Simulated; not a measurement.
# Magnetic state of EuMg from several starts

Aim: find out whether EuMg carries moments, and which collinear order costs least.

Main program and level: unnamed code; PBEsol with U = 6 eV on Eu f; plane-wave spin-polarised DFT, collinear, default PAW files, self-consistent single point.

## (1) Starting point

It takes space group Pmma (No. 51, orthorhombic). Conventional cell: a = 5.851 Å, b = 4.105 Å, c = 5.853 Å, α = 90.00°, β = 90.00°, γ = 90.00°. Eu has 8 Mg at 3.55 to 3.60 Å nearest. Nearest to Mg lie 8 Eu at 3.55 to 3.60 Å. Farther neighbours are not listed.

## (2) Start 1: ferro ++

The density is converged from the given moments; the state reached depends on that start.

All moments start parallel, the simplest order.

The input, input.yaml:

```yaml
crystal:
  lattice:
    - [5.850505, 0.0, 0.0]
    - [0.0, 4.105278, 0.0]
    - [0.0, 0.0, 5.853265]
  atoms:
    - { symbol: Eu, position: [0.75, 0.0, 0.26791], spin: 7.0 }
    - { symbol: Eu, position: [0.25, 0.0, 0.73209], spin: 7.0 }
    - { symbol: Mg, position: [0.75, 0.5, 0.77389] }
    - { symbol: Mg, position: [0.25, 0.5, 0.22611] }
magnetization:
  spin_polarized: true
kpoints:
  mp_grid: { grid: [6, 8, 6] }
hamiltonian:
  xc: pbesol
  hubbard: { sites: [{ species: Eu, l: f, u_eff: 6.0 }] }
scf:
  occupations: { method: fermi_dirac, width: 0.15 }
checkpoint:
  write: ground.run
  compress: false
  write_wavefunctions: false
  write_every: 100000
```

Launch:

```console
dft run input.yaml --threads 2 --pin off --max-ram 5120MiB --backend cpu --events-out ev --progress --plain --runs-dir out
```

Numbers of over 12 decimals in the logs are rounded to 6 here.

Output:

```text
Eu: projections on atomic orbitals take those of the free atom [Kr 4d10] 4f7 5s2 5p6 5d0 6s2, of charge +0.00 (hamiltonian.pseudopotentials.projection_atoms); the dataset's partial waves leave at most 1.0e-3 of an orbital's norm unspanned inside its sphere
Mg: projections on atomic orbitals take those of the free atom [He] 2s2 2p6 3s2, of charge +0.00 (hamiltonian.pseudopotentials.projection_atoms); the dataset's partial waves leave at most 2.0e-8 of an orbital's norm unspanned inside its sphere
band count auto-derived: 42 (N_el = 54.0; filled up to band 27; 41 by the electrons, moments and atoms)
Engine: dft, aarch64-unknown-linux-gnu
Pseudopotentials: kind: paw
Pseudopotential: Eu, paw, valence charge 17, recommended cutoff 420 eV (normal), Eu.paw
Pseudopotential: Mg, paw, valence charge 10, recommended cutoff 420 eV (normal), Mg.paw
Functional definition: PBEsol
  exchange = pbesol_x
  correlation = pbesol_c
Crystal: 4 atoms, lattice volume = 140.583 Å³
Basis set: ecut = 420 eV, 2713 PW (Γ)
Bands: 43, of which v1, the nominal top of the filled ones, is band 27 counted from 1 (26 counted from 0)
Symmetry: 8 space group operations
Space group: Pmma (ITA 51), of the structure as read, at distance tolerance 5.2e-5 Å
Magnetic group: BNS 51.289 (UNI 387), of the structure as read, at distance tolerance 5.2e-5 Å
k-points: 80 of 288
Non-local potential: Eu, projectors of the file, l = 0: 3, l = 1: 2, l = 2: 2, l = 3: 3
Non-local potential: Mg, projectors of the file, l = 0: 3, l = 1: 2, l = 2: 1
PAW form: soft (Blöchl's): semilocal exchange-correlation on the pseudo side does not see the compensation charge
PAW frozen core: Eu, regenerated for the run's functional, and the local potential with it (the file was generated under x = pbe(κ = 0.804, μ = 0.219515), c = pbe(β = 0.066725))
PAW frozen core: Mg, regenerated for the run's functional, and the local potential with it (the file was generated under x = pbe(κ = 0.804, μ = 0.219515), c = pbe(β = 0.066725))
PAW one-centre angular grid: Eu, 590 points (default); XC on 64 Gauss nodes
PAW one-centre angular grid: Mg, 110 points (default); XC on 64 Gauss nodes
Initial density: superposition of atomic densities (chi_scale 0.1, normalization cell)
Initial wavefunctions: pseudopotential atomic-orbital guess
Functional: x = pbesol(κ = 0.804, μ = 0.123457), c = pbesol(β = 0.046)
SCF iter   1: F=—  HF=-21149.522843 eV  |F-HF|=—  |Δ(HF+E_count)|=         —  Δρ=5.17e-2 (↑5.17e-2 ↓2.72e-2)  dr2=4.47e0  dr2_m=1.14e0  M=14.440 μB ∫|m|=14.440 μB  β_m=0.30  ethr=3.10e-3  ⟨swp⟩=5.5  Hψ=25822  notcnv=0  defer=405
preconditioner: auto → Kerker (q_TF=auto, 2.326 Å⁻¹)  [metal: Δε(μ)=0.007 eV  Ē_g=7.769 eV  σ=0.150 eV  W_gap=0.01  n_scr=30 (ndim 8)  ℏωp=14.7 eV  f_vac=0.000  D(μ)=4.07/eV (n_scr^D=30)]
spin=Collinear: Kerker preconditioning applied to the charge; magnetization (m = ρ↑ − ρ↓) channel mixes plain (no charge-response kernel on spin).
SCF iter   2: F=—  HF=-21150.517497 eV  |F-HF|=—  |Δ(HF+E_count)|=   9.95e-1  Δρ=3.13e-2 (↑3.13e-2 ↓1.83e-2)  dr2=1.83e0  dr2_m=4.72e-1  M=14.514 μB ∫|m|=14.514 μB  β_m=0.46  ethr=3.10e-3  ⟨swp⟩=3.9  Hψ=16293  notcnv=0
SCF iter   3: F=—  HF=-21152.625877 eV  |F-HF|=—  |Δ(HF+E_count)|=    2.11e0  Δρ=1.31e-2 (↑1.31e-2 ↓6.49e-3)  dr2=5.16e-1  dr2_m=5.91e-2  M=14.690 μB ∫|m|=14.690 μB  β_m=0.65  ethr=3.10e-3  ⟨swp⟩=4.4  Hψ=20642  notcnv=0  defer=8
SCF iter   4: F=—  HF=-21152.886977 eV  |F-HF|=—  |Δ(HF+E_count)|=   2.61e-1  Δρ=4.27e-3 (↑4.27e-3 ↓2.49e-3)  dr2=2.85e-2  dr2_m=7.74e-3  M=14.804 μB ∫|m|=14.804 μB  β_m=0.71  ethr=9.56e-4  ⟨swp⟩=5.1  Hψ=19990  notcnv=0  defer=11
SCF iter   5: F=—  HF=-21152.943952 eV  |F-HF|=—  |Δ(HF+E_count)|=   5.70e-2  Δρ=1.07e-3 (↑1.07e-3 ↓9.51e-4)  dr2=8.16e-3  dr2_m=2.49e-4  M=14.790 μB ∫|m|=14.790 μB  β_m=0.85  ethr=5.28e-5  ⟨swp⟩=3.0  Hψ=11922  notcnv=0  defer=1
SCF iter   6: F=—  HF=-21152.946159 eV  |F-HF|=—  |Δ(HF+E_count)|=   2.21e-3  Δρ=3.71e-4 (↑3.71e-4 ↓1.87e-4)  dr2=4.24e-4  dr2_m=3.07e-5  M=14.801 μB ∫|m|=14.801 μB  β_m=0.93  ethr=1.51e-5  ⟨swp⟩=2.1  Hψ=9216  notcnv=0  defer=1
SCF iter   7: F=—  HF=-21152.946410 eV  |F-HF|=—  |Δ(HF+E_count)|=   2.51e-4  Δρ=1.16e-4 (↑1.16e-4 ↓3.99e-5)  dr2=2.70e-5  dr2_m=4.86e-6  M=14.805 μB ∫|m|=14.805 μB  β_m=0.96  ethr=7.85e-7  ⟨swp⟩=2.0  Hψ=10867  notcnv=0
Initial density: handed on by an earlier stage of this run
iter 1 solved again at ethr=6.31e-8 eV; its pass at ethr=1.85e-6 eV (dr2=3.41e-5 eV) is discarded
SCF iter   1: F=—  HF=-21152.946412 eV  |F-HF|=—  |Δ(HF+E_count)|=         —  Δρ=1.39e-4 (↑1.39e-4 ↓3.94e-5)  dr2=3.57e-5  dr2_m=6.97e-6  M=14.805 μB ∫|m|=14.805 μB  ethr=6.31e-8  ⟨swp⟩=2.1  Hψ=53064  notcnv=0
iteration 1: the SCF starts in the orbital order of the open f shells that the search before it chose, by its bands or by converging an SCF in each of two, with that order's moments; no other order was found more than 0.2 meV higher (one found slightly lower counts as degenerate)
preconditioner: auto → Kerker (q_TF=auto, 2.326 Å⁻¹)  [metal: Δε(μ)=0.005 eV  Ē_g=6.728 eV  σ=0.150 eV  W_gap=0.01  n_scr=30 (ndim 8)  ℏωp=14.7 eV  f_vac=0.000  D(μ)=3.61/eV (n_scr^D=22)]
spin=Collinear: Kerker preconditioning applied to the charge; magnetization (m = ρ↑ − ρ↓) channel mixes plain (no charge-response kernel on spin).
SCF iter   2: F=—  HF=-21152.946460 eV  |F-HF|=—  |Δ(HF+E_count)|=   4.85e-5  Δρ=2.45e-4 (↑2.45e-4 ↓5.02e-5)  dr2=1.18e-4  dr2_m=1.40e-5  M=14.807 μB ∫|m|=14.807 μB  β_m=0.30  ethr=6.31e-8  ⟨swp⟩=2.1  Hψ=10371  notcnv=0
SCF iter   3: F=—  HF=-21152.946419 eV  |F-HF|=—  |Δ(HF+E_count)|=   4.10e-5  Δρ=6.74e-5 (↑6.74e-5 ↓3.16e-5)  dr2=2.00e-5  dr2_m=5.47e-7  M=14.806 μB ∫|m|=14.806 μB  β_m=0.34  ethr=6.31e-8  ⟨swp⟩=2.0  Hψ=9650  notcnv=0
SCF iter   4: F=—  HF=-21152.946414 eV  |F-HF|=—  |Δ(HF+E_count)|=   4.64e-6  Δρ=2.00e-5 (↑1.43e-5 ↓2.00e-5)  dr2=4.17e-6  dr2_m=5.11e-8  M=14.806 μB ∫|m|=14.806 μB  β_m=0.67  ethr=3.70e-8  ⟨swp⟩=1.5  Hψ=8028  notcnv=0
SCF iter   5: F=—  HF=-21152.946413 eV  |F-HF|=—  |Δ(HF+E_count)|=   1.55e-6  Δρ=7.67e-6 (↑7.67e-6 ↓4.49e-6)  dr2=2.03e-7  dr2_m=1.69e-8  M=14.807 μB ∫|m|=14.807 μB  β_m=0.84  ethr=7.72e-9  ⟨swp⟩=2.5  Hψ=9548  notcnv=0
SCF iter   6: F=-21152.946413 eV  HF=-21152.946413 eV  |F-HF|=8.15e-9  |Δ(HF+E_count)|=   8.53e-9  Δρ=1.00e-6 (↑9.70e-7 ↓1.00e-6)  dr2=1.31e-8  dr2_m=2.41e-10  M=14.807 μB ∫|m|=14.807 μB  ethr=1.85e-10  ⟨swp⟩=7.2  Hψ=24789  notcnv=0
SCF 1 converged in 6 iterations: F = -21152.946413 eV  dr2 = 1.31e-8
  greatest PAW one-centre occupation: 1.001 electrons in one spin orbital (limit 2), on the Eu atom at site 1 (counted from 0), in its partial waves of l = 0
SCF converged after 13 iterations (7 of them in the search for the orbital order of the open f shells)
Magnetization: 14.8067 μB (34.4034 up, 19.5966 down)
Absolute magnetization: 14.8075 μB (∫|ρ↑−ρ↓|, with the PAW one-centre terms)
Spin contamination: 0.0546 ħ² per cell (⟨S²⟩ above its minimum at these occupations)
Per-site moments (μB) at R_I (Å): [(7.039077, 1.462768), (7.039077, 1.462768), (0.066589, 1.462768), (0.066589, 1.462768)]
Free energy (F): -21152.946413 eV
Harris-Foulkes:  -21152.946413 eV  (|F-HF|=8.15e-9)
Internal energy: -21152.681142 eV  (E = F + TS)
E sigma→0 (E₀):  -21152.813777 eV
Entropy (-TS):   -0.265271 eV (-66.318 meV/atom)
Fermi energy:    6.876697 eV
--- Per-component energies (eV) ---
  E_band       = -871.650110
  E_kinetic    = 844.638519
  E_local      = -7769.399069  (includes V_loc(G=0)·N_el)
  E_nonlocal   = 1161.513603
  E_hartree    = 2959.358547
  E_xc         = -401.768214
  E_vxc        = -469.364365  (∫ρ·V_xc dr)
  E_hubbard    = 0.125652  (on-site DFT+U / exact-exchange correction)
  E_vhub       = -41.657038  (the Hubbard potential's part of the band-sum identity)
  E_paw        = -13146.927447  (= ΣΔE_a)
  E_vpaw       = -516.096483  (= ΣTr[D̂ρ^β])
  E_aug_tail   = -0.000007  (compensation charges beyond the density's cutoff)
  E_ewald      = -4801.514113
  E_core_change = 1.291387  (= ΣΔE_core)
  E_smearing   = -0.265271  (= −TS)
  E_closure    = -0.000000  (closes the sum)
  Σ components = -21152.946413   (vs F -21152.946413, Δ=0.00e0)
--- Band table (eV; the first three rows and the last of 160) ---
  k-point 0 ↑: bands = [... 23 lower, 4.3549, 4.3557, 4.3558, 4.3578, 4.3601, 4.4111, 4.4321, 4.4427, ... 12 higher]
  k-point 1 ↑: bands = [... 23 lower, 4.3528, 4.3559, 4.3589, 4.3619, 4.3703, 4.4082, 4.4265, 4.4381, ... 12 higher]
  k-point 2 ↑: bands = [... 23 lower, 4.3508, 4.3562, 4.3650, 4.3734, 4.3769, 4.3842, 4.4005, 4.4124, ... 12 higher]
  k-point 79 ↓: bands = [... 23 lower, 7.5290, 10.1679, 10.1679, 10.1815, 10.1815, 12.8142, 12.8142, 13.2314, ... 12 higher]
Occupation matrices written to <dir>
```

Wall time 59 s (2 threads of Arm Neoverse V2, shared host); peak memory 0.94 GiB; 1.8 min of CPU time.

Site moment by atom:

```
atom  site moment (μB)
 Eu1              7.04
 Eu2              7.04
 Mg3              0.07
 Mg4              0.07
```

The run ends ferromagnetic, with moments up to 7.04 μB.

## (3) Order 2, typed as antiferro q=(0,1/2,1/2) +−−+

Wavevectors q are in fractions of the reciprocal vectors of the first cell as typed.

Now an order with opposed moments, at the same cutoff and smearing.

This order needs a doubled cell of 8 atoms.

input.yaml, the sections that differ from step 2:

```yaml
crystal:
  lattice:
    - [5.850505, 0.0, 0.0]
    - [0.0, 8.210556, 0.0]
    - [0.0, 4.105278, 5.853265]
  atoms:
    - { symbol: Eu, position: [0.75, 0.866045, 0.26791], spin: 7.0 }
    - { symbol: Eu, position: [0.75, 0.366045, 0.26791], spin: -7.0 }
    - { symbol: Eu, position: [0.25, 0.633955, 0.73209], spin: -7.0 }
    - { symbol: Eu, position: [0.25, 0.133955, 0.73209], spin: 7.0 }
    - { symbol: Mg, position: [0.75, 0.863055, 0.77389] }
    - { symbol: Mg, position: [0.75, 0.363055, 0.77389] }
    - { symbol: Mg, position: [0.25, 0.136945, 0.22611] }
    - { symbol: Mg, position: [0.25, 0.636945, 0.22611] }
kpoints:
  mp_grid: { grid: [6, 6, 6] }
output:
  write_density: true
  write_potential: true
  elf: true
  volumetric_format: npy
# magnetization, hamiltonian, scf, checkpoint: as in step 2
```

Output:

```text
[...]
Crystal: 8 atoms, lattice volume = 281.167 Å³
Basis set: ecut = 420 eV, 5453 PW (Γ)
Bands: 84, of which v1, the nominal top of the filled ones, is band 54 counted from 1 (53 counted from 0)
Symmetry: 8 space group operations
[...]
k-points: 52 of 216
[...]
Starting magnetic order: antiferromagnet; a translation exchanges its spin sublattices: spin-degenerate at every k-point
[...]
SCF iter   1: F=—  HF=-42299.395420 eV  |F-HF|=—  |Δ(HF+E_count)|=         —  Δρ=4.11e-2 (↑4.11e-2 ↓4.11e-2)  dr2=8.82e0  dr2_m=2.25e0  M=-0.000 μB ∫|m|=28.505 μB  β_m=0.30  ethr=3.10e-3  ⟨swp⟩=6.2  Hψ=35040  notcnv=0
[...]
SCF iter   7: F=-42305.873856 eV  HF=-42305.873856 eV  |F-HF|=1.01e-8  |Δ(HF+E_count)|=   5.10e-8  Δρ=1.54e-6 (↑1.31e-6 ↓1.54e-6)  dr2=2.28e-8  dr2_m=1.77e-9  M=-0.000 μB ∫|m|=29.070 μB  ethr=9.26e-11  ⟨swp⟩=10.2  Hψ=33827  notcnv=0
SCF 1 converged in 7 iterations: F = -42305.873856 eV  dr2 = 2.28e-8
[...]
SCF converged after 14 iterations (7 of them in the search for the orbital order of the open f shells)
Magnetization: -0.0000 μB (54.0000 up, 54.0000 down)
Absolute magnetization: 29.0711 μB (∫|ρ↑−ρ↓|, with the PAW one-centre terms)
[...]
Per-site moments (μB) at R_I (Å): [(7.015272, 1.462768), (-7.015273, 1.462768), (-7.015273, 1.462768), (7.015272, 1.462768), (-5.333257294262391e-8, 1.462768), (-5.33325717623834e-8, 1.462768), (-5.3332573906080254e-8, 1.462768), (-5.333257039603106e-8, 1.462768)]
Free energy (F): -42305.873856 eV
[...]
Internal energy: -42305.366395 eV  (E = F + TS)
E sigma→0 (E₀):  -42305.620126 eV
Entropy (-TS):   -0.507461 eV (-63.433 meV/atom)
Fermi energy:    6.867503 eV
[...]
--- Band table (eV; the first three rows and the last of 104) ---
  k-point 0 ↑: bands = [... 50 lower, 5.8651, 5.9425, 7.0045, 7.0222, 7.0951, 7.1072, 7.1793, 7.4627, ... 26 higher]
  k-point 1 ↑: bands = [... 50 lower, 5.3061, 6.2574, 6.4010, 6.6178, 7.0188, 7.4673, 7.4834, 7.8026, ... 26 higher]
  k-point 2 ↑: bands = [... 50 lower, 5.8285, 6.1903, 6.2920, 6.3712, 7.0148, 7.3807, 7.4270, 8.3011, ... 26 higher]
  k-point 51 ↓: bands = [... 50 lower, 5.4522, 5.4522, 6.9358, 6.9358, 7.2737, 7.2737, 7.7804, 7.7804, ... 26 higher]
Occupation matrices written to <dir>
```

It took 3.1 min on 2 threads; peak memory 2 GiB.

Site moment by atom:

```
atom  site moment (μB)
 Eu1              7.02
 Eu2             -7.02
 Eu3             -7.02
 Eu4              7.02
 Mg5              0.00
 Mg6              0.00
 Mg7              0.00
 Mg8              0.00
```

The run ends antiferromagnetic, with moments up to 7.02 μB, 2.37 meV an atom above the first run in free energy.

(Part 1 of 2 ends here.)

[Logs and program files are shortened in this print: banners, set-up blocks, solver, clock and traceback lines can be left out without a mark of their own.]

[Logs are printed without paths, hosts, clocks, repeated set-up lines and the standing remarks that a program may print on its own settings, such as how far it seeks lower states.]

[Hosts, paths, dates, database ids (printed as entryN), source tags and the programs' standing remarks are cut or masked in the printed files.]

[Where a cell is said to come from a database of computed structures, the database is the Materials Project.]
